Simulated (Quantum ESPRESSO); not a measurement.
Computed results, one entry a study.

### Core-hole calculation of the O K edge in TaAgO3 (R3c)

Symmetry: R3c, No. 161, trigonal system. The conventional cell has a = 5.528 Å, b = 5.528 Å, c = 13.716 Å, α = 90.00°, β = 90.00°, γ = 120.00°. Nearest to Ta lie 6 O at 1.94 to 2.03 Å. Nearest to Ag lie 3 O at 2.46 Å. Nearest to O lie 2 Ta at 1.94 to 2.03 Å and 1 Ag at 2.46 Å. Farther neighbours and most contacts between anions are not listed.

```
Ta Ag O
1.0
     2.76405    1.59583    4.57197
    -2.76405    1.59583    4.57197
     0.00000   -3.19165    4.57197
Ta Ag O
2 2 6
Direct
  0.50000 0.50000 0.50000
  0.00000 0.00000 0.00000
  0.25080 0.25080 0.25080
  0.75080 0.75080 0.75080
  0.25870 0.68920 0.79910
  0.68920 0.79910 0.25870
  0.79910 0.25870 0.68920
  0.75870 0.29910 0.18920
  0.18920 0.75870 0.29910
  0.29910 0.18920 0.75870
```

| Quantity | Value |
| --- | --- |
| method | X-ray absorption near-edge structure, plane-wave PAW LDA, one-electron final states by a Lanczos continued fraction (and 2 further levels or steps) |
| program | Quantum ESPRESSO 7.5 |
| settings of one run | absorber element O, edge K, core hole FCH, operator dipole, 6×6×6 k-mesh, broadening Lorentzian half width 0.4 eV, core width tabulated 0.1559 eV, cutoff 50 Ry, hole distance 5.528 Å |
| notes | The holes are only 5.5 Å apart, so the shape is probably not converged with cell size; no larger cell was run here. The structure is a published determination, not relaxed. |
| absorber and edge | O K, atom 5 of the ground-state input (counted from 1) |
| surroundings | 1 Ta at 1.94 Å and 1 Ta at 2.03 Å (bent, 162°, site symmetry 1) |
| highest intensity below 16 eV | 8.0 eV above the zero, height 2.03 |
| photon energy of the zero, with the added terms | 525.1 eV (raw 533.9 eV; LDA puts this hole about 4 eV below PBE, itself good to a few eV) |

The O K edge of atom 5, with 1 Ta at 1.94 Å and 1 Ta at 2.03 Å (bent, 162°, site symmetry 1), has its highest intensity of the first 16 eV at 8.0 eV above the zero, near 533 eV in photon energy (LDA puts this hole about 4 eV below PBE, itself good to a few eV), 2.0 times the mean level of the first 20 eV (Lorentzian half width 0.4 eV). With each curve scaled to its own mean, the area from −2 to 6 eV with the hole is 6.1 against 6.3, and the centre of weight from −1 to 20 eV moves by -0.1 eV (first and strongest maxima below 20 eV: 2.5 eV (1.86), 3.3 eV (1.91) and 8.5 eV (1.83) without the hole, 1.7 eV (1.70), 8.0 eV (2.03) and 11.6 eV (1.51) with it); the shape changes all the same, by 30 % r.m.s.

Wall times in the study that this comes from, which may hold more runs than are used here (LDA, TaAgO3, 10 atoms), on shared hosts:

| program | run | k-mesh | cutoff | core hole | hardware | wall time |
| --- | --- | --- | --- | --- | --- | --- |
| Quantum ESPRESSO's pw.x | SCF | 6×6×6 | 50 Ry | – | 4 MPI ranks of AMD EPYC 9R14 (Zen 4) | 2.2 min |
| Quantum ESPRESSO's xspectra.x | absorption spectrum | 5×5×5 | 50 Ry | – | 4 MPI ranks of AMD EPYC 9R14 (Zen 4) | 2.2 min |
| Quantum ESPRESSO's xspectra.x | a stored spectrum broadened anew | 5×5×5 | 50 Ry | – | 1 thread of AMD EPYC 9R14 (Zen 4) | 5.9 s |
| Quantum ESPRESSO's pw.x | SCF | 5×5×5 | 50 Ry | – | 4 MPI ranks of AMD EPYC 9R14 (Zen 4) | 29 s |
| Quantum ESPRESSO's ld1.x | pseudopotential | – | – | FCH | 1 thread of AMD EPYC 9R14 (Zen 4) | 0.82 s |
| Quantum ESPRESSO's pw.x | SCF | 5×5×5 | 50 Ry | FCH | 4 MPI ranks of AMD EPYC 9R14 (Zen 4) | 96 s |
| Quantum ESPRESSO's xspectra.x | absorption spectrum | 6×6×6 | 50 Ry | FCH | 4 MPI ranks of AMD EPYC 9R14 (Zen 4) | 3.2 min |
| Quantum ESPRESSO's xspectra.x | a stored spectrum broadened anew | 6×6×6 | 50 Ry | FCH | 1 thread of AMD EPYC 9R14 (Zen 4) | 8.6 s |
| Quantum ESPRESSO's xspectra.x | absorption spectrum (altered settings) | 3×3×3 | 50 Ry | FCH | 4 MPI ranks of AMD EPYC 9R14 (Zen 4) | 31 s |
| Quantum ESPRESSO's ld1.x | pseudopotential | – | – | HCH | 1 thread of AMD EPYC 9R14 (Zen 4) | 0.82 s |
| Quantum ESPRESSO's pw.x | SCF | 5×5×5 | 50 Ry | HCH | 4 MPI ranks of AMD EPYC 9R14 (Zen 4) | 94 s |
| Quantum ESPRESSO's xspectra.x | absorption spectrum | 6×6×6 | 50 Ry | HCH | 4 MPI ranks of AMD EPYC 9R14 (Zen 4) | 3.5 min |

Each time is that of one step. Some steps read the files of earlier runs, which need not all be listed here.

[Logs are printed without paths, hosts, clocks, repeated set-up lines and the standing remarks that a program may print on its own settings, such as how far it seeks lower states.]

[Hosts, paths, dates, database ids (printed as entryN), source tags and the programs' standing remarks are cut or masked in the printed files.]

[Lists of maxima count a maximum above −3 eV only where it reaches 4 % of the highest in the window and stands out from its surroundings by 2 % of it (1.5 % where it reaches 55 %); shoulders and weaker maxima are passed over, and of the rest the first, up to two pre-edge ones and the few strongest are named.]
